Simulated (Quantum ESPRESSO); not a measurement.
# Cu3N: valence-band photoemission, part 6 of 20

What would valence photoemission of Cu3N look like, and what sets its shape?

Quantum ESPRESSO 7.5; DFT, PBEsol, plane waves, ultrasoft GBRV pseudopotentials, scalar-relativistic (the session's first sound run).

So far. Step 2 (The base run: self-consistent run): The run ends at a pressure of -4.01 GPa. Step 6 (With a Hubbard U: self-consistent run): The run ends at a pressure of 1.62 GPa.

The database entry behind the starting cell differs from later determinations by our own check (0.1 to 0.3 % short, probably kX units), so it need not match the best structure at ambient conditions.

**7. With a Hubbard U: levels for the DOS**

Level of this step: DFT, PBEsol+U, plane waves, ultrasoft GBRV pseudopotentials, scalar-relativistic (Quantum ESPRESSO).

The levels for the density of states are solved on the fixed potential, without another SCF cycle.

Contents of nscf.in:

```
&control
  calculation = 'nscf'
  prefix = 'pes'
  outdir = './tmp'
  pseudo_dir = './pp'
  verbosity = 'high'
/
&system
  ibrav = 0
  nat = 4
  ntyp = 3
  ecutwfc = 40.0
  ecutrho = 200.0
  occupations = 'smearing'
  nbnd = 44
  smearing = 'fd'
  degauss = 0.00147
  nspin = 2
  starting_magnetization(1) = 0.032
  starting_magnetization(2) = -0.032
/
&electrons
  conv_thr = 2.4e-08
  mixing_beta = 0.3
  electron_maxstep = 120
  diago_full_acc = .true.
/
ATOMIC_SPECIES
Cu 63.5460 cu_pbesol_v1.2.uspp.F.UPF
Cu1 63.5460 cu_pbesol_v1.2.uspp.F.UPF
N 14.0070 n_pbesol_v1.2.uspp.F.UPF
CELL_PARAMETERS angstrom
 3.807000000 0.000000000 0.000000000
 0.000000000 3.807000000 0.000000000
 0.000000000 0.000000000 3.807000000
ATOMIC_POSITIONS crystal
Cu 0.000000000 0.000000000 0.500000000
Cu1 0.000000000 0.500000000 0.000000000
Cu 0.500000000 0.000000000 0.000000000
N 0.000000000 0.000000000 0.000000000
K_POINTS automatic
10 10 10 0 0 0
HUBBARD (ortho-atomic)
U Cu-3d 6
U Cu1-3d 6
```

On the command line:

```console
$ OMP_NUM_THREADS=1 mpirun -n 4 pw.x -nk 4 -in nscf.in > nscf.out
```

The program printed:

```text
[banner, memory and clock lines left out]
Program PWSCF v.7.5 starts

          URL

     Atomic positions and unit cell read from directory:
     ./tmp/pes.save/

     Message from routine setup:
     using ibrav=0 with symmetry is DISCOURAGED, use correct ibrav instead

     G-vector sticks info

     bravais-lattice index     =            0
     lattice parameter (alat)  =       7.1942  a.u.
     unit-cell volume          =     372.3447 (a.u.)^3
     number of atoms/cell      =            4
     number of atomic types    =            3
     number of electrons       =        62.00
     number of Kohn-Sham states=           44
     kinetic-energy cutoff     =      40.0000  Ry
     charge density cutoff     =     200.0000  Ry
     Exchange-correlation= SLA  PW   PSX  PSC
                           (   1   4  10   8   0   0   0)
     Hubbard projectors: ortho-atomic
     Hubbard parameters of DFT+U (Dudarev formulation) in eV:
     U(Cu-3d) =  6.0000
     U(Cu1-3d) =  6.0000

     Internal variables: lda_plus_u =T, lda_plus_u_kind = 0

     Internal variables: orbital_resolved =F, hub_pot_fix =F, apply_U = F

     celldm(1)=   7.194187  celldm(2)=   0.000000  celldm(3)=   0.000000
     celldm(4)=   0.000000  celldm(5)=   0.000000  celldm(6)=   0.000000

     crystal axes: (cart. coord. in units of alat)
               a(1) = (   1.000000   0.000000   0.000000 )
               a(2) = (   0.000000   1.000000   0.000000 )
               a(3) = (   0.000000   0.000000   1.000000 )

     reciprocal axes: (cart. coord. in units 2 pi/alat)
               b(1) = (  1.000000  0.000000  0.000000 )
               b(2) = (  0.000000  1.000000  0.000000 )
               b(3) = (  0.000000  0.000000  1.000000 )

     PseudoPot. # 1 for Cu read from file:
     ./pp/cu_pbesol_v1.2.uspp.F.UPF
     Pseudo is Ultrasoft + core correction, Zval = 19.0
     Generated by new atomic code, or converted to UPF format
     Using radial grid of  867 points,  6 beta functions with:
                l(1) =   0
                l(2) =   0
                l(3) =   1
                l(4) =   1
                l(5) =   2
                l(6) =   2
     Q(r) pseudized with  8 coefficients,  rinner =    1.150   1.150   1.150
                                                       1.150   1.150

     PseudoPot. # 2 for Cu read from file:
     ./pp/cu_pbesol_v1.2.uspp.F.UPF
     Pseudo is Ultrasoft + core correction, Zval = 19.0
     Generated by new atomic code, or converted to UPF format
     Using radial grid of  867 points,  6 beta functions with:
                l(1) =   0
                l(2) =   0
                l(3) =   1
                l(4) =   1
                l(5) =   2
                l(6) =   2
     Q(r) pseudized with  8 coefficients,  rinner =    1.150   1.150   1.150
                                                       1.150   1.150

     PseudoPot. # 3 for N  read from file:
     ./pp/n_pbesol_v1.2.uspp.F.UPF
     Pseudo is Ultrasoft + core correction, Zval =  5.0
     Generated by new atomic code, or converted to UPF format
     Using radial grid of  729 points,  4 beta functions with:
                l(1) =   0
                l(2) =   0
                l(3) =   1
                l(4) =   1
     Q(r) pseudized with  8 coefficients,  rinner =    0.900   0.900   0.900

     atomic species   valence    mass     pseudopotential
     Cu               19.00    63.54600     Cu( 1.00)
     Cu1              19.00    63.54600     Cu( 1.00)
     N                 5.00    14.00700     N ( 1.00)

     Starting magnetic structure
     atomic species   magnetization
     Cu              0.032
     Cu1            -0.032
     N               0.000

     16 Sym. Ops., with inversion, found

                                    s                        frac. trans.

      isym =  1     identity

 cryst.   s( 1) = (     1          0          0      )
                  (     0          1          0      )
                  (     0          0          1      )

 cart.    s( 1) = (  1.0000000  0.0000000  0.0000000 )
                  (  0.0000000  1.0000000  0.0000000 )
                  (  0.0000000  0.0000000  1.0000000 )

      isym =  2     180 deg rotation - cart. axis [0,0,1]

 cryst.   s( 2) = (    -1          0          0      )
                  (     0         -1          0      )
                  (     0          0          1      )

 cart.    s( 2) = ( -1.0000000  0.0000000  0.0000000 )
                  (  0.0000000 -1.0000000  0.0000000 )
                  (  0.0000000  0.0000000  1.0000000 )

      isym =  3     180 deg rotation - cart. axis [0,1,0]

 cryst.   s( 3) = (    -1          0          0      )
                  (     0          1          0      )
                  (     0          0         -1      )

 cart.    s( 3) = ( -1.0000000  0.0000000  0.0000000 )
                  (  0.0000000  1.0000000  0.0000000 )
                  (  0.0000000  0.0000000 -1.0000000 )

      isym =  4     180 deg rotation - cart. axis [1,0,0]

 cryst.   s( 4) = (     1          0          0      )
                  (     0         -1          0      )
                  (     0          0         -1      )

 cart.    s( 4) = (  1.0000000  0.0000000  0.0000000 )
                  (  0.0000000 -1.0000000  0.0000000 )
                  (  0.0000000  0.0000000 -1.0000000 )

      isym =  5     180 deg rotation - cart. axis [1,0,1]

 cryst.   s( 5) = (     0          0          1      )
[...]
cart.    s( 5) = (  0.0000000  0.0000000  1.0000000 )
[...]
isym =  6     180 deg rotation - cart. axis [-1,0,1]

 cryst.   s( 6) = (     0          0         -1      )
[...]
cart.    s( 6) = (  0.0000000  0.0000000 -1.0000000 )
[...]
isym =  7      90 deg rotation - cart. axis [0,1,0]

 cryst.   s( 7) = (     0          0         -1      )
[...]
cart.    s( 7) = (  0.0000000  0.0000000  1.0000000 )
[...]
isym =  8      90 deg rotation - cart. axis [0,-1,0]

 cryst.   s( 8) = (     0          0          1      )
[...]
cart.    s( 8) = (  0.0000000  0.0000000 -1.0000000 )
[...]
isym =  9     inversion

 cryst.   s( 9) = (    -1          0          0      )
[...]
cart.    s( 9) = ( -1.0000000  0.0000000  0.0000000 )
[...]
isym = 10     inv. 180 deg rotation - cart. axis [0,0,1]

 cryst.   s(10) = (     1          0          0      )
[...]
cart.    s(10) = (  1.0000000  0.0000000  0.0000000 )
[...]
isym = 11     inv. 180 deg rotation - cart. axis [0,1,0]

[...]
24.9609  27.2912  27.6769  28.4147

     occupation numbers
[...]
0.0000   0.0000   0.0000   0.0000

          k = 0.0000 0.0000-0.5000 (  1622 PWs)   bands (ev):

  -100.2915-100.2888-100.2866 -58.0343 -58.0339 -58.0329 -57.8280 -57.8248
[...]
24.4105  27.5332  28.4167  28.4168

     occupation numbers
[...]
0.0000   0.0000   0.0000   0.0000

          k = 0.0000 0.1000 0.1000 (  1601 PWs)   bands (ev):

  -100.2935-100.2870-100.2866 -58.0370 -58.0349 -58.0330 -57.8266 -57.8253
[...]
23.7277  26.2795  26.7663  27.5220

     occupation numbers
[...]
0.0000   0.0000   0.0000   0.0000

          k = 0.0000 0.1000 0.2000 (  1593 PWs)   bands (ev):

  -100.2930-100.2872-100.2867 -58.0384 -58.0346 -58.0308 -57.8282 -57.8252
[...]
24.3256  26.2697  27.1127  28.2353

     occupation numbers
[...]
0.0000   0.0000   0.0000   0.0000

          k = 0.0000 0.1000 0.3000 (  1584 PWs)   bands (ev):

  -100.2924-100.2878-100.2867 -58.0393 -58.0342 -58.0289 -57.8297 -57.8251
[...]
occupation numbers
[...]
k = 0.0000 0.1000 0.4000 (  1590 PWs)   bands (ev):

  -100.2917-100.2884-100.2867 -58.0399 -58.0339 -58.0276 -57.8308 -57.8249
[...]
occupation numbers
[...]
k = 0.0000 0.1000-0.5000 (  1584 PWs)   bands (ev):

  -100.2914-100.2888-100.2867 -58.0400 -58.0338 -58.0271 -57.8312 -57.8249
[...]
occupation numbers
[...]
k = 0.0000 0.2000 0.2000 (  1588 PWs)   bands (ev):

  -100.2926-100.2875-100.2868 -58.0414 -58.0343 -58.0271 -57.8310 -57.8252
[...]
occupation numbers
[...]
k = 0.0000 0.2000 0.3000 (  1587 PWs)   bands (ev):

  -100.2920-100.2879-100.2870 -58.0438 -58.0339 -58.0240 -57.8335 -57.8251
[...]
occupation numbers
[...]
k = 0.0000 0.2000 0.4000 (  1599 PWs)   bands (ev):

  -100.2914-100.2885-100.2870 -58.0452 -58.0336 -58.0219 -57.8352 -57.8249
[...]
occupation numbers
[...]
k = 0.0000 0.2000-0.5000 (  1586 PWs)   bands (ev):

  -100.2910-100.2888-100.2870 -58.0457 -58.0335 -58.0212 -57.8358 -57.8250
[...]
occupation numbers
[...]
k = 0.0000 0.3000 0.3000 (  1604 PWs)   bands (ev):

  -100.2914-100.2882-100.2873 -58.0472 -58.0336 -58.0199 -57.8367 -57.8251
[...]
occupation numbers
[...]
k = 0.0000 0.3000 0.4000 (  1594 PWs)   bands (ev):

[...]
k = 0.0000 0.3000-0.5000 (  1592 PWs)   bands (ev):

[...]
k = 0.0000 0.4000 0.4000 (  1594 PWs)   bands (ev):

[...]
k = 0.0000 0.4000-0.5000 (  1604 PWs)   bands (ev):

[...]
k = 0.0000-0.5000-0.5000 (  1596 PWs)   bands (ev):

[...]
k = 0.1000 0.1000 0.1000 (  1611 PWs)   bands (ev):

[...]
k = 0.1000 0.1000-0.5000 (  1594 PWs)   bands (ev):

[...]
k = 0.1000 0.2000-0.5000 (  1586 PWs)   bands (ev):

[...]
k = 0.1000 0.3000-0.5000 (  1600 PWs)   bands (ev):

[...]
k = 0.1000 0.4000-0.5000 (  1596 PWs)   bands (ev):

[...]
k = 0.1000-0.5000-0.5000 (  1600 PWs)   bands (ev):

[...]
k = 0.2000 0.2000-0.5000 (  1582 PWs)   bands (ev):

[...]
k = 0.2000 0.3000-0.5000 (  1588 PWs)   bands (ev):

[...]
k = 0.2000 0.4000-0.5000 (  1588 PWs)   bands (ev):

[...]
k = 0.2000-0.5000-0.5000 (  1592 PWs)   bands (ev):

[...]
k = 0.3000 0.3000-0.5000 (  1596 PWs)   bands (ev):

[...]
k = 0.3000 0.4000-0.5000 (  1592 PWs)   bands (ev):

[...]
k = 0.3000-0.5000-0.5000 (  1592 PWs)   bands (ev):

[...]
k = 0.4000 0.4000-0.5000 (  1586 PWs)   bands (ev):

[...]
k = 0.4000-0.5000-0.5000 (  1596 PWs)   bands (ev):

[...]
k =-0.5000-0.5000-0.5000 (  1568 PWs)   bands (ev):

[...]
k = 0.0000-0.5000 0.0000 (  1622 PWs)   bands (ev):

[...]
1.0000   1.0000   1.0000   1.0000   1.0000   
[... cut ...]
0
[...]
k = 0.0000 0.4000-0.5000 (  1604 PWs)   bands (ev):

[...]
k = 0.0000-0.5000-0.5000 (  1596 PWs)   bands (ev):

[...]
k = 0.1000 0.1000-0.5000 (  1594 PWs)   bands (ev):

[...]
k = 0.1000 0.2000 0.3000 (  1588 PWs)   bands (ev):

[...]
k = 0.1000 0.2000 0.4000 (  1588 PWs)   bands (ev):

[...]
k = 0.1000 0.2000-0.5000 (  1586 PWs)   bands (ev):

[...]
k = 0.1000 0.3000 0.3000 (  1593 PWs)   bands (ev):

[...]
k = 0.1000 0.3000 0.4000 (  1586 PWs)   bands (ev):

[...]
occupation numbers
[...]
k = 0.1000 0.3000-0.5000 (  1600 PWs)   bands (ev):

  -100.2905-100.2887-100.2877 -58.0534 -58.0298 -58.0163 -57.8396 -57.8302
[...]
occupation numbers
[...]
k = 0.1000 0.4000 0.4000 (  1593 PWs)   bands (ev):

  -100.2901-100.2888-100.2879 -58.0554 -58.0295 -58.0143 -57.8412 -57.8302
[...]
occupation numbers
[...]
k = 0.1000 0.4000-0.5000 (  1596 PWs)   bands (ev):

  -100.2898-100.2888-100.2883 -58.0563 -58.0294 -58.0133 -57.8420 -57.8303
[...]
occupation numbers
[...]
k = 0.1000-0.5000-0.5000 (  1600 PWs)   bands (ev):

  -100.2894-100.2888-100.2887 -58.0573 -58.0293 -58.0122 -57.8429 -57.8306
[...]
24.3370  24.5006  27.1652  27.3063

     occupation numbers
[...]
0.0000   0.0000   0.0000   0.0000

          k = 0.2000 0.2000 0.2000 (  1583 PWs)   bands (ev):

  -100.2921-100.2876-100.2872 -58.0483 -58.0269 -58.0265 -57.8319 -57.8302
[...]
24.8097  25.5543  27.7607  27.7607

     occupation numbers
[...]
0.0000   0.0000   0.0000   0.0000

          k = 0.2000 0.2000 0.3000 (  1591 PWs)   bands (ev):

  -100.2916-100.2879-100.2874 -58.0516 -58.0266 -58.0226 -57.8341 -57.8323
[...]
24.6308  25.8404  27.6418  28.2686

     occupation numbers
[...]
0.0000   0.0000   0.0000   0.0000

          k = 0.2000 0.2000 0.4000 (  1588 PWs)   bands (ev):

  -100.2910-100.2884-100.2874 -58.0538 -58.0264 -58.0199 -57.8358 -57.8339
[...]
23.9202  26.0889  27.0516  28.6470

     occupation numbers
     1.0000   1.0000   1.0000   1.0000   1.0000   1.0000   1.0000   1.0000
     1.0000   1.0000   1.0000   1.0000   1.0000   1.0000   1.0000   1.0000
     1.0000   1.0000   1.0000   1.0000   1.0000   1.0000   1.0000   1.0000
     1.0000   1.0000   1.0000   1.0000   1.0000   1.0000   1.0000   0.0000
     0.0000   0.0000   0.0000   0.0000   0.0000   0.0000   0.0000   0.0000
     0.0000   0.0000   0.0000   0.0000

          k = 0.2000 0.2000-0.5000 (  1582 PWs)   bands (ev):

  -100.2907-100.2887-100.2874 -58.0545 -58.0263 -58.0190 -57.8364 -57.8345
   -57.8307 -57.8184 -57.8154 -57.8136  -5.4952   2.6224   3.5190   3.5618
     5.5825   5.6854   5.8131   5.9172   6.1090   6.2544   6.3922   6.5639
     6.6113   6.6646   6.7596   7.0065   7.3292   8.3173   9.2391  13.1592
    13.5941  14.1547  1
```

Wall time 38 s (4 MPI ranks of Intel Xeon Platinum 8488C (Sapphire Rapids), shared host).

Numbers from this step:

| Property | Result |
| --- | --- |
| Fermi energy | 10.28 eV |

(Part 6 of 20 ends here.)

[Logs are printed without paths, hosts, clocks, repeated set-up lines and the standing remarks that a program may print on its own settings, such as how far it seeks lower states.]

[Hosts, paths, dates, database ids (printed as entryN), source tags and the programs' standing remarks are cut or masked in the printed files.]

[Maps of the electrostatic potential energy from the unnamed code leave out the sawtooth potential of an applied field or a dipole correction, so their vacuum need not be flat; work functions include it.]

[Peak lists hold at most the 14 tallest peaks of each spectrum; further lines can be left out.]
